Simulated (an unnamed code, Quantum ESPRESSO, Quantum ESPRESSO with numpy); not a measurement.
# BP: band edges in two programs, part 2 of 4

Aim: do two plane-wave programs agree on the gap, masses and deformation potentials of BP?

Quantum ESPRESSO 7.5 and the unnamed code; DFT LDA, scalar-relativistic, plane waves, GBRV ultrasoft pseudopotentials (the session's first sound run).

So far. Step 2 (Ground state, Quantum ESPRESSO): At this level the gap is 1.19 eV on the k-mesh of the self-consistent run, which can miss the band edges.

### 3. Bands over the whole zone, Quantum ESPRESSO

A mesh of 22×22×22 points at fixed density shows where the extrema lie and feeds the interpolation.

nscf.in reads:

```
 &control
  verbosity = 'high'
    calculation='nscf',
    prefix='x',
    outdir='./tmp',
    pseudo_dir='./pseudo',
 /
 &system
  nbnd = 12
    ibrav=0,
    nat=2,
    ntyp=2,
    ecutwfc=40.0,
    ecutrho=240.0,
    occupations='fixed',
 /
 &electrons
  diago_full_acc = .true.
  diago_thr_init = 1.0d-9
    conv_thr=1.0d-12,
    mixing_beta=0.7,
    electron_maxstep=100,
 /
ATOMIC_SPECIES
 B      10.8100  B.upf
 P      30.9738  P.upf
CELL_PARAMETERS angstrom
     0.000000000    2.269000000    2.269000000
     2.269000000    0.000000000    2.269000000
     2.269000000    2.269000000    0.000000000
ATOMIC_POSITIONS crystal
 B      0.000000000   0.000000000   0.000000000
 P      0.250000000   0.250000000   0.250000000
K_POINTS automatic
 22 22 22 0 0 0
```

Launch:

```console
> OMP_NUM_THREADS=1 mpirun -n 4 pw.x -nk 4 -in nscf.in > nscf.out
```

Output:

```text
[banner, memory and clock lines left out]
Program PWSCF v.7.5

     Atomic positions and unit cell read from directory:
     ./tmp/x.save/

     Message from routine setup:
     using ibrav=0 with symmetry is DISCOURAGED, use correct ibrav instead

     G-vector sticks info

     bravais-lattice index     =            0
     lattice parameter (alat)  =       6.0638  a.u.
     unit-cell volume          =     157.6631 (a.u.)^3
     number of atoms/cell      =            2
     number of atomic types    =            2
     number of electrons       =         8.00
     number of Kohn-Sham states=           12
     kinetic-energy cutoff     =      40.0000  Ry
     charge density cutoff     =     240.0000  Ry
     Exchange-correlation=  SLA  PZ   NOGX NOGC
                           (   1   1   0   0   0   0   0)

     celldm(1)=   6.063849  celldm(2)=   0.000000  celldm(3)=   0.000000
     celldm(4)=   0.000000  celldm(5)=   0.000000  celldm(6)=   0.000000

     crystal axes: (cart. coord. in units of alat)
               a(1) = (   0.000000   0.707107   0.707107 )
               a(2) = (   0.707107   0.000000   0.707107 )
               a(3) = (   0.707107   0.707107   0.000000 )

     reciprocal axes: (cart. coord. in units 2 pi/alat)
               b(1) = ( -0.707107  0.707107  0.707107 )
               b(2) = (  0.707107 -0.707107  0.707107 )
               b(3) = (  0.707107  0.707107 -0.707107 )

     PseudoPot. # 1 for B  read from file:
     ./pseudo/B.upf
     Pseudo is Ultrasoft + core correction, Zval =  3.0
     Using radial grid of  781 points,  4 beta functions with:
                l(1) =   0
                l(2) =   0
                l(3) =   1
                l(4) =   1
     Q(r) pseudized with  8 coefficients,  rinner =    1.100   1.100   1.100

     PseudoPot. # 2 for P  read from file:
     ./pseudo/P.upf
     Pseudo is Ultrasoft + core correction, Zval =  5.0
     Using radial grid of  903 points,  6 beta functions with:
                l(1) =   0
                l(2) =   0
                l(3) =   1
                l(4) =   1
                l(5) =   2
                l(6) =   2
     Q(r) pseudized with  8 coefficients,  rinner =    1.300   1.300   1.300
                                                       1.300   1.300

     atomic species   valence    mass     pseudopotential
     B                 3.00    10.81000     B ( 1.00)
     P                 5.00    30.97380     P ( 1.00)

     24 Sym. Ops. (no inversion) found

   Cartesian axes

     site n.     atom                  positions (alat units)
         1        B      tau(   1) = (   0.0000000   0.0000000   0.0000000  )
         2        P      tau(   2) = (   0.3535534   0.3535534   0.3535534  )

   Crystallographic axes

     site n.     atom                  positions (cryst. coord.)
         1        B      tau(   1) = (  0.0000000  0.0000000  0.0000000  )
         2        P      tau(   2) = (  0.2500000  0.2500000  0.2500000  )

     number of k points=   328
                       cart. coord. in units 2pi/alat
        k(    1) = (   0.0000000   0.0000000   0.0000000), wk =   0.0001878
        k(    2) = (   0.0321412   0.0321412  -0.0321412), wk =   0.0015026
        k(    3) = (   0.0642824   0.0642824  -0.0642824), wk =   0.0015026
        k(    4) = (   0.0964237   0.0964237  -0.0964237), wk =   0.0015026
        k(    5) = (   0.1285649   0.1285649  -0.1285649), wk =   0.0015026
        k(    6) = (   0.1607061   0.1607061  -0.1607061), wk =   0.0015026
        [...]

                       cryst. coord.
        k(    1) = (   0.0000000   0.0000000   0.0000000), wk =   0.0001878
        k(    2) = (   0.0000000   0.0000000   0.0454545), wk =   0.0015026
        k(    3) = (   0.0000000   0.0000000   0.0909091), wk =   0.0015026
        k(    4) = (   0.0000000   0.0000000   0.1363636), wk =   0.0015026
        k(    5) = (   0.0000000   0.0000000   0.1818182), wk =   0.0015026
        k(    6) = (  -0.0000000  -0.0000000   0.2272727), wk =   0.0015026
        [...]

     Dense  grid:     9841 G-vectors     FFT dimensions: (  30,  30,  30)

     Smooth grid:     5329 G-vectors     FFT dimensions: (  25,  25,  25)

     The potential is recalculated from file :
     ./tmp/x.save/charge-density

     Starting wfcs are    8 randomized atomic wfcs +    4 random wfcs

     Band Structure Calculation
     Davidson diagonalization with overlap

     Computing kpt #:     1  of    82 on this pool

     Computing kpt #:     2  of    82 on this pool

     Computing kpt #:     3  of    82 on this pool

     Computing kpt #:     4  of    82 on this pool

     Computing kpt #:     5  of    82 on this pool

     Computing kpt #:     6  of    82 on this pool

     Computing kpt #:     7  of    82 on this pool

     Computing kpt #:     8  of    82 on this pool

     Computing kpt #:     9  of    82 on this pool

     Computing kpt #:    10  of    82 on this pool

     Computing kpt #:    11  of    82 on this pool

     Computing kpt #:    12  of    82 on this pool

     Computing kpt #:    13  of    82 on this pool

     Computing kpt #:    14  of    82 on this pool

     Computing kpt #:    15  of    82 on this pool

     Computing kpt #:    16  of    82 on this pool

[...]
Computing kpt #:    75  of    82 on this pool

     Computing kpt #:    76  of    82 on this pool

     Computing kpt #:    77  of    82 on this pool

     Computing kpt #:    78  of    82 on this pool

     Computing kpt #:    79  of    82 on this pool

     Computing kpt #:    80  of    82 on this pool

     Computing kpt #:    81  of    82 on this pool

     Computing kpt #:    82  of    82 on this pool

     ethr =  1.00E-09,  avg # of iterations = 63.0

     End of band structure calculation

          k = 0.0000 0.0000 0.0000 (   645 PWs)   bands (ev):

    -6.3866   9.0136   9.0136   9.0136  12.3873  12.3873  12.3873  16.3714
    20.2761  21.0604  21.0604  24.5422

          k = 0.0321 0.0321-0.0321 (   658 PWs)   bands (ev):

    -6.3493   8.6930   8.9451   8.9451  12.4812  12.4812  12.5232  16.4817
    20.4004  20.8698  20.8698  24.4332

          k = 0.0643 0.0643-0.0643 (   673 PWs)   bands (ev):

    -6.2378   7.9095   8.7649   8.7649  12.7302  12.7302  12.7686  16.7988
    20.4595  20.4595  20.7482  24.1861

          k = 0.0964 0.0964-0.0964 (   667 PWs)   bands (ev):

    -6.0528   6.9101   8.5238   8.5238  12.9396  13.0603  13.0603  17.2667
    20.0589  20.0589  21.2234  23.9926

     [... levels at further points cut ...]
          k =-0.7071 0.3214-0.0000 (   684 PWs)   bands (ev):

    -1.2860   1.0615   3.3522   3.5433  14.0690  15.1425  16.6455  16.7024
    21.6524  24.9899  25.1984  29.5189

     highest occupied, lowest unoccupied level (ev):     9.0136   10.1953

     XML data file, pseudopotentials, collected wavefunctions
```

Hardware: 4 MPI ranks of Arm Neoverse V2, shared host.

This step gave:

```yaml
gap_on_the_band_mesh: 1.182 eV
```

### 4. Effective masses, Quantum ESPRESSO

The curvature is taken from levels at small steps around each extremum, in 13 directions and at two step lengths.

bands.in, as its differences from nscf.in of step 3:

```diff
@@ -2,3 +2,3 @@
   verbosity = 'high'
-    calculation='nscf',
+    calculation='bands',
     prefix='x',
@@ -33,3 +33,12 @@
  P      0.250000000   0.250000000   0.250000000
-K_POINTS automatic
- 22 22 22 0 0 0
+K_POINTS crystal
+ 106
+   0.000000000  0.412558496  0.412558496 1
+   0.000000000  0.427003399  0.427003399 1
+   0.014444903  0.412558496  0.427003399 1
+   0.014444903  0.427003399  0.412558496 1
+   0.010214089  0.422772585  0.432986673 1
+  -0.010214089  0.422772585  0.412558496 1
+   0.010214089  0.432986673  0.422772585 1
+  -0.010214089  0.412558496  0.422772585 1
+      [... 98 more points cut here ...]
```

Launch:

```console
> OMP_NUM_THREADS=1 mpirun -n 4 pw.x -nk 4 -in bands.in > bands.out
```

Output:

```text
[banner, memory and clock lines left out]
Program PWSCF v.7.5

     Atomic positions and unit cell read from directory:
     ./tmp/x.save/

     Message from routine setup:
     using ibrav=0 with symmetry is DISCOURAGED, use correct ibrav instead

     G-vector sticks info

     bravais-lattice index     =            0
     lattice parameter (alat)  =       6.0638  a.u.
     unit-cell volume          =     157.6631 (a.u.)^3
     number of atoms/cell      =            2
     number of atomic types    =            2
     number of electrons       =         8.00
     number of Kohn-Sham states=           12
     kinetic-energy cutoff     =      40.0000  Ry
     charge density cutoff     =     240.0000  Ry
     Exchange-correlation=  SLA  PZ   NOGX NOGC
                           (   1   1   0   0   0   0   0)

     celldm(1)=   6.063849  celldm(2)=   0.000000  celldm(3)=   0.000000
     celldm(4)=   0.000000  celldm(5)=   0.000000  celldm(6)=   0.000000

     crystal axes: (cart. coord. in units of alat)
               a(1) = (   0.000000   0.707107   0.707107 )
               a(2) = (   0.707107   0.000000   0.707107 )
               a(3) = (   0.707107   0.707107   0.000000 )

     reciprocal axes: (cart. coord. in units 2 pi/alat)
               b(1) = ( -0.707107  0.707107  0.707107 )
               b(2) = (  0.707107 -0.707107  0.707107 )
               b(3) = (  0.707107  0.707107 -0.707107 )

     PseudoPot. # 1 for B  read from file:
     ./pseudo/B.upf
     Pseudo is Ultrasoft + core correction, Zval =  3.0
     Using radial grid of  781 points,  4 beta functions with:
                l(1) =   0
                l(2) =   0
                l(3) =   1
                l(4) =   1
     Q(r) pseudized with  8 coefficients,  rinner =    1.100   1.100   1.100

     PseudoPot. # 2 for P  read from file:
     ./pseudo/P.upf
     Pseudo is Ultrasoft + core correction, Zval =  5.0
     Using radial grid of  903 points,  6 beta functions with:
                l(1) =   0
                l(2) =   0
                l(3) =   1
                l(4) =   1
                l(5) =   2
                l(6) =   2
     Q(r) pseudized with  8 coefficients,  rinner =    1.300   1.300   1.300
                                                       1.300   1.300

     atomic species   valence    mass     pseudopotential
     B                 3.00    10.81000     B ( 1.00)
     P                 5.00    30.97380     P ( 1.00)

     24 Sym. Ops. (no inversion) found

   Cartesian axes

     site n.     atom                  positions (alat units)
         1        B      tau(   1) = (   0.0000000   0.0000000   0.0000000  )
         2        P      tau(   2) = (   0.3535534   0.3535534   0.3535534  )

   Crystallographic axes

     site n.     atom                  positions (cryst. coord.)
         1        B      tau(   1) = (  0.0000000  0.0000000  0.0000000  )
         2        P      tau(   2) = (  0.2500000  0.2500000  0.2500000  )

     number of k points=   106
                       cart. coord. in units 2pi/alat
        k(    1) = (   0.5834458  -0.0000000   0.0000000), wk =   0.0188679
        k(    2) = (   0.6038740   0.0000000  -0.0000000), wk =   0.0188679
        k(    3) = (   0.5834458   0.0204282  -0.0000000), wk =   0.0188679
        k(    4) = (   0.5834458  -0.0000000   0.0204282), wk =   0.0188679
        k(    5) = (   0.5978907   0.0144449   0.0000000), wk =   0.0188679
        k(    6) = (   0.5978907  -0.0144449   0.0000000), wk =   0.0188679
        [...]

                       cryst. coord.
        k(    1) = (   0.0000000   0.4125585   0.4125585), wk =   0.0188679
        k(    2) = (   0.0000000   0.4270034   0.4270034), wk =   0.0188679
        k(    3) = (   0.0144449   0.4125585   0.4270034), wk =   0.0188679
        k(    4) = (   0.0144449   0.4270034   0.4125585), wk =   0.0188679
        k(    5) = (   0.0102141   0.4227726   0.4329867), wk =   0.0188679
        k(    6) = (  -0.0102141   0.4227726   0.4125585), wk =   0.0188679
        [...]

     Dense  grid:     9841 G-vectors     FFT dimensions: (  30,  30,  30)

     Smooth grid:     5329 G-vectors     FFT dimensions: (  25,  25,  25)

     The potential is recalculated from file :
     ./tmp/x.save/charge-density

     Starting wfcs are    8 randomized atomic wfcs +    4 random wfcs

     Band Structure Calculation
     Davidson diagonalization with overlap

     Computing kpt #:     1  of    27 on this pool

     Computing kpt #:     2  of    27 on this pool

     Computing kpt #:     3  of    27 on this pool

     Computing kpt #:     4  of    27 on this pool

     Computing kpt #:     5  of    27 on this pool

     Computing kpt #:     6  of    27 on this pool

     Computing kpt #:     7  of    27 on this pool

     Computing kpt #:     8  of    27 on this pool

     Computing kpt #:     9  of    27 on this pool

     Computing kpt #:    10  of    27 on this pool

     Computing kpt #:    11  of    27 on this pool

     Computing kpt #:    12  of    27 on this pool

     Computing kpt #:    13  of    27 on this pool

     Computing kpt #:    14  of    27 on this pool

     Computing kpt #:    15  of    27 on this pool

     Computing kpt #:    16  of    27 on this pool

[...]
Computing kpt #:    20  of    27 on this pool

     Computing kpt #:    21  of    27 on this pool

     Computing kpt #:    22  of    27 on this pool

     Computing kpt #:    23  of    27 on this pool

     Computing kpt #:    24  of    27 on this pool

     Computing kpt #:    25  of    27 on this pool

     Computing kpt #:    26  of    27 on this pool

     Computing kpt #:    27  of    27 on this pool

     ethr =  1.00E-09,  avg # of iterations = 74.3

     End of band structure calculation

          k = 0.5834-0.0000 0.0000 (   676 PWs)   bands (ev):

    -2.5566   1.7264   5.0788   5.0788  10.1950  11.1450  20.0962  20.0962
    23.5489  24.8253  27.0190  27.6934

          k = 0.6039 0.0000-0.0000 (   676 PWs)   bands (ev):

    -2.3266   1.4352   5.0265   5.0265  10.2000  10.9979  20.3329  20.3329
    23.6804  25.0003  27.1270  27.4485

          k = 0.5834 0.0204-0.0000 (   675 PWs)   bands (ev):

    -2.5531   1.7263   5.0613   5.0691  10.2221  11.1690  20.0538  20.0958
    23.5368  24.8166  26.9234  27.7184

          k = 0.5834-0.0000 0.0204 (   675 PWs)   bands (ev):

    -2.5531   1.7263   5.0613   5.0691  10.2221  11.1690  20.0538  20.0958
    23.5368  24.8166  26.9234  27.7184

     [... levels at further points cut ...]
          k = 0.0088-0.0088-0.0088 (   645 PWs)   bands (ev):

    -6.3838   8.9877   9.0082   9.0082  12.3946  12.3946  12.3991  16.3798
    20.2857  21.0445  21.0445  24.5334

     XML data file, pseudopotentials, collected wavefunctions
```

This step gave:

```
gap                             : 1.181 eV
least direct gap at the extrema : 3.374 eV
```

Principal masses from central differences at 0.008 and 0.03 1/Å; none where several bands meet, where no mass tensor could be fitted or where the gap at the point is too small for a parabola; 0.04 and 0.08 1/Å away from Γ, extrapolated to zero step, since the plane-wave count jumps with k. Band extrema:

| band | point | k1 | k2 | k3 | valleys in the zone | degeneracy | E - E_VBM (eV) | direct gap there (eV) | m1 (m_e) | m2 (m_e) | m3 (m_e) | DOS mass of one valley (m_e) | conductivity mass (m_e) | non-parabolicity (1/eV) |
| --- | --- | --- | --- | --- | --- | --- | --- | --- | --- | --- | --- | --- | --- | --- |
| conduction | Γ-X 0.83 | 0 | 0.4126 | 0.4126 | 6 | 1 | 1.181 | 5.116 | 0.224 | 0.224 | 1.22 | 0.395 | 0.308 | - |
| valence | Γ | 0 | 0 | 0 | 1 | 3 | 0 | 3.374 | - | - | - | - | - | - |

Cartesian directions of the cell. Directional masses, by row:

| band | point | branch from the edge | offset from the edge (eV) | m along 100 (m_e) | m along 010 (m_e) | m along 001 (m_e) | m along 110 (m_e) | m along 101 (m_e) | m along 011 (m_e) | m along 111 (m_e) |
| --- | --- | --- | --- | --- | --- | --- | --- | --- | --- | --- |
| conduction | Γ-X 0.83 | 1 | 0 | 1.22 | 0.224 | 0.224 | 0.379 | 0.379 | 0.224 | 0.308 |
| valence | Γ | 1 | 0 | 0.345 | 0.345 | 0.345 | 2.52 | 2.52 | 2.52 | 0.64 |
| valence | Γ | 2 | 0 | 0.256 | 0.256 | 0.256 | 0.256 | 0.256 | 0.256 | 0.64 |
| valence | Γ | 3 | 0 | 0.256 | 0.256 | 0.256 | 0.156 | 0.156 | 0.156 | 0.132 |

The refined gap is 1.181 eV, 4 meV under the value on the ground-state mesh, which misses an extremum. The valence top is threefold here, which spin–orbit coupling would split.

### 5. Transport from the interpolated bands, Quantum ESPRESSO

Boltzmann transport with one relaxation time: doping only moves the chemical potential, and τ drops out of the Seebeck and Hall coefficients.

This step: DFT LDA, scalar-relativistic, plane waves, GBRV ultrasoft pseudopotentials (Quantum ESPRESSO with numpy post-processing).

Numbers from this step:

| Property | Result |
| --- | --- |
| hole density-of-states mass at 300 K | 0.998 m_e, all valleys |
| electron density-of-states mass at 300 K | 1.31 m_e, all valleys; rough where light |
| gap used | 1.181 eV |

Mean of the diagonal. The Seebeck coefficient by n-type doping:

| n-type doping (cm^-3) | 300 K (μV/K) | 600 K (μV/K) | 900 K (μV/K) |
| --- | --- | --- | --- |
| 1.0e17 | -726 | -820 | -350 |
| 1.0e18 | -528 | -622 | -662 |
| 3.0e18 | -434 | -527 | -583 |
| 1.0e19 | -332 | -424 | -481 |
| 3.0e19 | -242 | -331 | -388 |
| 1.0e20 | -151 | -232 | -287 |
| 3.0e20 | -85.9 | -151 | -201 |
| 1.0e21 | -42.4 | -85.1 | -123 |

Mean of the diagonal. Seebeck coefficient against p-type doping:

| p-type doping (cm^-3) | 300 K (μV/K) | 600 K (μV/K) | 900 K (μV/K) |
| --- | --- | --- | --- |
| 1.0e17 | 724 | 818 | 354 |
| 1.0e18 | 526 | 619 | 651 |
| 3.0e18 | 433 | 525 | 572 |
| 1.0e19 | 332 | 422 | 470 |
| 3.0e19 | 246 | 328 | 376 |
| 1.0e20 | 158 | 229 | 274 |
| 3.0e20 | 84.4 | 143 | 186 |
| 1.0e21 | 36.4 | 71.6 | 104 |

The hot, lightly doped rows show conduction by both carriers. Its onset is set by the gap, which a semilocal level does not get right.

Settings: bands on 22×22×22 points, 2036 star functions (5 a point), sums on 120×120×120; no shift of the gap.

(Continued in part 3 of 4.)

[Launcher and loader lines and one remark on files are left out of these logs.]

[Logs are printed without paths, hosts, clocks, repeated set-up lines and the standing remarks that a program may print on its own settings, such as how far it seeks lower states.]

[Hosts, paths, dates, database ids (printed as entryN), source tags and the programs' standing remarks are cut or masked in the printed files.]
